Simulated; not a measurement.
# N_O (+1) in a 80-atom cell of Al2O3 (R-3c), part 2 of 2

Wanted: the geometry of N_O at charge +1 in Al2O3 (R-3c), and the states that it brings. We take a cell of 80 host atoms with 1 O taken out and 1 N put in.

Plane-wave PAW DFT, PBEsol; relaxation and single points of a defect supercell at fixed charge in a uniform background.

So far: Starting point; Relaxing the atoms, PBEsol.

## Step 2: Relaxing the atoms, PBEsol (continued)

Level of this step: plane-wave PAW DFT, PBEsol; relaxation of all atoms of a defect supercell at fixed charge in a uniform background; PAW set soft_1.

Step by step:

```tsv
step	energy less that of the first step (eV)	largest force component (eV/Å)
1	0.0000	1.6659
2	-1.3018	1.2755
3	-2.1385	0.8486
4	-2.1860	0.4878
5	-2.2829	0.1897
6	-2.2886	0.0232
7	-2.2889	0.0072
```

The atoms that moved most (Å, from the sites as typed, ahead of the random displacement, the mean shift of all atoms taken out):

```tsv
atom	dx	dy	dz	length
N49	-0.074	0.128	0.000	0.148
Al2	-0.099	-0.018	-0.076	0.126
Al41	0.065	0.077	0.075	0.126
Al54	0.060	-0.027	0.067	0.094
Al53	-0.007	-0.065	-0.067	0.094
O57	0.024	0.038	-0.042	0.062
O45	-0.044	-0.002	0.042	0.061
O80	-0.042	0.020	0.005	0.046
```

The largest force component ends at 0.0072 eV/Å, within the tolerance of 0.02 eV/Å. The energy fell by 2.29 eV, counted from the randomly displaced start.

Neighbours of N49 at the end:

```tsv
atom	distance (Å)
Al41	1.915
Al2	1.915
Al53	2.169
Al54	2.170
O80	2.612
O16	2.612
O47	2.650
O65	2.651
O18	2.687
O58	2.687
```

## Step 3: Levels and charges at this geometry

Defect states can disperse in a cell of this size, so the energy is taken again at a 2×2×2 shifted mesh, on the relaxed structure. This run also reports how far each state near the gap is spread, and the spin density at the nuclei.

The sampling is now a 2×2×2 shifted mesh.

Contents of qp1_M2.point/input.yaml:

```yaml
crystal:
  checkpoint: "../qp1_M2.relax.run"
  host: checkpoint
total_charge: 1
basis:
  ecutwfc: 420
  xc_grid: 2
hamiltonian:
  xc: pbesol
  pseudopotentials: { kind: paw, paw: { folder: soft_1 }, xc_functional: pbe }
kpoints:
  mp_grid: { grid: [2, 2, 2], shift: [0.5, 0.5, 0.5] }
magnetization:
  spin_polarized: true
  initial_magnetization: 2
  spin_locking: { lock_magnetization: hard }
scf:
  occupations: { method: fermi_dirac, width: 0.01 }
  max_iter: 100
output:
  forces: true
  eigenvalues: true
  charged_corrections:
    epsilon: [3.29, 3.29, 3.26]
    static_epsilon: [9.66, 9.66, 11.75]
    defect_position: [0.625, 0.277916, 0.472084]
  eigenstates: { localisation: true }
  populations: true
  efg: {}
checkpoint:
  read: "../qp1_M2.relax.run"
  write: "../qp1_M2.point.run"
  compress: false
  write_wavefunctions: false
  write_every: 100000
```

Run with:

```bash
dft run input.yaml --threads 4 --pin off --max-ram 7536MiB --backend cpu --events-out ev --progress --plain --runs-dir out
```

Numbers of over 12 decimals in the logs are rounded to 6 here.

What it wrote:

```text
[...]
crystal.checkpoint: the structure is that of <dir>, a `relax` run, at its step 7: its result, under pbesol at a charge of 1 e; 80 atoms read, 0 with a starting moment; crystal.structure_sha256 for this input is
[...]
Crystal: 80 atoms, lattice volume = 684.717 Å³
Basis set: ecut = 420 eV, 13355 PW (Γ), exchange–correlation on 144×144×144 points (8 copies of the dense FFT grid, shifted against one another)
Bands: 272, of which v1, the nominal top of the filled ones, is band 191 counted from 1 (190 counted from 0)
Symmetry: 1 space group operations
[...]
k-points: 4 of 8 (time reversal used)
[...]
Stability of the state it starts from, as read at its close in the collinear treatment: not read negative (Ritz values of 1 − χ₀K, real part plus size of imaginary part, from 0.87 to 1.2, by its mixing steps under no symmetry); [...]
Starting moments: Σ|m| = 2 μB on 80 of 80 sites; this step starts from the density that it was given
[...]
iter 1 solved again at ethr=1.28e-6 eV; its pass at ethr=3.10e-3 eV (dr2=4.90e-3 eV) is discarded
[...]
SCF iter   7: F=-43653.817199 eV  HF=-43653.817199 eV  |F-HF|=2.56e-9  |Δ(HF+E_count)|=   9.38e-8  Δρ=1.14e-6 (↑9.25e-7 ↓1.14e-6)  dr2=1.67e-8  dr2_m=2.16e-9  M=2.000 μB ∫|m|=2.095 μB  ethr=2.62e-11  ⟨swp⟩=11.5  Hψ=11246  notcnv=0
SCF 1 converged in 7 iterations: F = -43653.817199 eV  dr2 = 1.67e-8
[...]
SCF converged after 7 iterations
[...]
Magnetization: 2.0000 μB (192.0000 up, 190.0000 down)
Absolute magnetization: 2.0962 μB (∫|ρ↑−ρ↓|, with the PAW one-centre terms)
[...]
Per-site moments (μB) at R_I (Å): [(-4.9500201197098936e-5, 0.760643), (-0.00091928, 0.760777), (-5.2012491089457836e-6, 0.766934), [... 77 left out ...]
Free energy (F): -43653.817199 eV
[...]
Internal energy: -43653.817199 eV  (E = F + TS)
E sigma→0 (E₀):  -43653.817199 eV
Fermi energy:    7.820506 (↑ 10.683722, ↓ 7.820439) eV
[...]
--- Forces (eV/Å), atoms counted from 1 ---
  atom   1  Al    -0.00667709    -0.00906914    -0.00277238
  atom   2  Al    -0.06628396    -0.00861856     0.00854023
  [... 13 atoms left out ...]
  atom  16  O     -0.02016976     0.01853855    -0.01335771
  [... 1 atom left out ...]
  atom  18  O     -0.00203305     0.03250603     0.01315733
  [... 22 atoms left out ...]
  atom  41  Al     0.04332856     0.05240165    -0.00725804
  [... 7 atoms left out ...]
  atom  49  N     -0.02376786     0.04387317     0.00137198
  [... 3 atoms left out ...]
  atom  53  Al     0.02402918    -0.05155739    -0.01108553
  atom  54  Al     0.03365877    -0.04564422     0.00901682
  [... 2 atoms left out ...]
  atom  57  O     -0.00372446     0.01533771    -0.00554106
  atom  58  O     -0.02706423     0.01980992    -0.01273092
  [... 21 atoms left out ...]
  atom  80  O     -0.00586076     0.02633177     0.01382895
  max |Σ_I F_I| component: 8.89e-6 eV/Å
--- PAW observables at the nuclei: V_zz in 10²¹ V/m², potentials from the cell's mean, atoms counted from 1 ---
  [... 2 lines on atoms farther from the defect left out ...]
  atom   2  Al V_zz =    -1.121220   η = 0.5746   by run symmetry: allowed
            electrostatic potential = -1231.803109 V   contact ρ = 10082.043121 e/Å³   contact ρ_s (e/Å³): all electrons -0.194673, valence -0.196632
  [... 26 lines on atoms farther from the defect left out ...]
  atom  16  O  V_zz =    -4.202964   η = 0.4175   by run symmetry: allowed
[...]
atom  18  O  V_zz =    -3.865352   η = 0.3015   by run symmetry: allowed
[...]
atom  41  Al V_zz =    -1.125088   η = 0.5730   by run symmetry: allowed
[...]
atom  49  N  V_zz =   -10.029575   η = 0.1460   by run symmetry: allowed
[...]
atom  53  Al V_zz =    +1.307855   η = 0.2746   by run symmetry: allowed
[...]
atom  54  Al V_zz =    +1.312498   η = 0.2739   by run symmetry: allowed
[...]
atom  57  O  V_zz =    -3.603178   η = 0.6420   by run symmetry: allowed
[...]
atom  58  O  V_zz =    -3.868473   η = 0.3019   by run symmetry: allowed
[...]
atom  80  O  V_zz =    -4.209887   η = 0.4185   by run symmetry: allowed
[...]
F Makov-Payne    = n/a  (the rows are of the electrons' constant alone; dft place-levels tells what screens the charge)
[...]
--- Band table (eV; the first three rows and the last of 8) ---
[...]
[... further k-points left out ...]
--- Löwdin populations: 80 sites ---
  site symbol       q [e]    m [muB]
     0     Al      1.7324    -0.0009
     1     Al      1.7826    -0.0179
  [... 13 atoms left out ...]
    15      O      6.7382     0.0719
  [... 1 atom left out ...]
    17      O      6.7661     0.0119
  [... 22 atoms left out ...]
    40     Al      1.7826    -0.0179
  [... 7 atoms left out ...]
    48      N      5.4514     1.3447
  [... 3 atoms left out ...]
    52     Al      1.7459     0.0009
    53     Al      1.7458     0.0010
  [... 2 atoms left out ...]
    56      O      6.7481     0.0581
    57      O      6.7660     0.0120
  [... 21 atoms left out ...]
    79      O      6.7381     0.0722
  spilling = 0.007781 (of n_electrons = 382.000000)
```

It took 92 s on 4 threads of Intel Xeon Platinum 8223CL at 3.00GHz (Skylake/Cascade Lake), shared host; peak memory 4 GiB; 5.5 min of CPU time.

Under PBEsol at a 2×2×2 shifted mesh the largest force component on this structure is 0.07 eV/Å.

States next to the filling edge at the first k-point, on the run's own zero (eigenstates.tsv). The participation number counts the atoms that a state is spread over, of 80; bands count from 0.

```tsv
spin	band	energy (eV)	occupation	participation	largest share on	share
down	184	7.242	1.00	35.8	O40	0.06
down	185	7.265	1.00	43.8	O5	0.05
down	186	7.275	1.00	31.5	O67	0.06
down	187	7.392	1.00	40.1	O9	0.06
down	188	7.399	1.00	43.7	O9	0.03
down	189	7.506	1.00	21.0	N49	0.16
down	190	8.208	0.00	4.2	N49	0.47
down	191	8.792	0.00	2.4	N49	0.64
down	192	13.917	0.00	79.2	O55	0.01
down	193	15.381	0.00	78.4	O55	0.02
down	194	16.417	0.00	77.3	Al11	0.02
up	186	7.251	1.00	42.0	O19	0.04
up	187	7.260	1.00	25.7	N49	0.13
up	188	7.287	1.00	44.7	N49	0.05
up	189	7.297	1.00	35.6	N49	0.08
up	190	7.440	1.00	50.2	N49	0.03
up	191	7.477	1.00	46.5	N49	0.06
up	192	13.890	0.00	79.4	O55	0.01
up	193	15.355	0.00	78.5	O16	0.02
up	194	16.396	0.00	75.6	O80	0.02
up	195	16.478	0.00	77.8	Al31	0.02
up	196	16.542	0.00	66.9	Al54	0.04
```

Under PBEsol at the first k-point of a 2×2×2 shifted mesh, the highest filled state is spin down, spread over 21 of 80 atoms, and the lowest empty one, 0.70 eV above it, is spin down, spread over 4 of 80 atoms.

Löwdin populations of the atoms near the centre, and their excess over far atoms of the same element, which can also hold differences between inequivalent host sites (the log counts sites from 0):

```tsv
atom	distance from the centre (Å)	electrons	excess
N49	0.15	5.451	-
Al41	1.98	1.783	0.046
Al2	1.99	1.783	0.046
Al54	2.05	1.746	0.009
Al53	2.06	1.746	0.009
O80	2.48	6.738	-0.029
O16	2.48	6.738	-0.029
O58	2.65	6.766	-0.001
```

The largest moments in the atoms' spheres: N49 0.98, O47 0.07, O65 0.07, O80 0.06, O16 0.06, O45 0.05 μB.

Isotropic hyperfine couplings from the contact spin densities (Fermi contact term with core polarisation, no dipolar part), the largest:

```tsv
atom	isotope	distance from the centre (Å)	contact spin density (e/Å³)	A (MHz)
Al41	27Al	1.98	-0.195	-16.8
Al2	27Al	1.99	-0.195	-16.8
N49	14N	0.15	0.408	9.8
Al53	27Al	2.06	-0.0689	-5.9
Al54	27Al	2.05	-0.0687	-5.9
O45	17O	2.67	0.0744	-3.3
O57	17O	2.67	0.0743	-3.3
O47	17O	2.74	0.0659	-3.0
O65	17O	2.74	0.0652	-2.9
O80	17O	2.48	0.0616	-2.8
```

From the caveats of place-levels on the PBEsol run of this state at a 2×2×2 shifted mesh, each cut to its opening words:

- charge +1 (2 μB): it parts from the run at its places by a charge that spreads by about 1.5 Å along one vector (1.4 Å or more is wide), by its potential at epsilon [3.29, 3.29, [...]

## Step 4: What came out

```yaml
charge: +1
total_moment: 2.00 μB, locked in the input
energy_over_the_lowest_state_of_this_charge_uncorrected: 0.08 eV
energy_gained_in_the_first_finished_relaxation_of_this_state_as_set_up: 2.29 eV, from the randomly displaced start
largest_displacement_from_the_ideal_sites: 0.15 Å
neighbours_of_n49: Al 1.92, Al 1.92, Al 2.17, Al 2.17, O 2.61, O 2.61, O 2.65, O 2.65 Å
correction_by_place_levels_image_charge_and_alignment_pbesol: 0.20 eV
move_of_n49_off_its_site: 0.15 Å
highest_filled_state_at_the_first_k_point: spin down, spread over 21 of 80 atoms
lowest_empty_state_at_the_first_k_point: 0.70 eV above it, spin down, spread over 4 of 80 atoms
largest_moment_in_an_atom_s_sphere: 0.98 μB on N49
largest_contact_hyperfine_coupling: -16.8 MHz (27Al, Al41)
```

**Reading.** At charge +1 the cell relaxes by 2.29 eV from its start (a figure that depends in part on that start) in its first finished relaxation; after the last one (PBEsol) atoms stand up to 0.15 Å from the ideal sites; at the first k-point the highest filled state is spread over 21 of 80 atoms and the lowest empty one lies 0.70 eV above it. place-levels (PBEsol) holds charge +1 at 0 μB (lowest) and 2 μB (0.11 eV over the lowest), and puts (+1/0) at 0.47 eV above the valence top, with a gap of 6.04 eV. Another run of this charge, with another spin or start, lies 0.08 eV lower under PBEsol at a 2×2×2 shifted mesh, a margin that sampling or further relaxation can turn. The energy fell by 2.289 eV from the randomly displaced start; against the sites as typed, N49 ends farthest off, by 0.15 Å, once the mean shift is taken out. Limits: PBEsol makes the gap too small and tends to spread out bound carriers.

[Logs are printed without paths, hosts, clocks, repeated set-up lines and the standing remarks that a program may print on its own settings, such as how far it seeks lower states.]

[Hosts, paths, dates, database ids (printed as entryN), source tags and the programs' standing remarks are cut or masked in the printed files.]

[A defect's name tells the site on which it was built; relaxed atoms can leave that site.]

[For some hosts the program warned that the k-mesh of the response run may be too coarse for force constants and the static dielectric constant; such warnings are not shown here.]
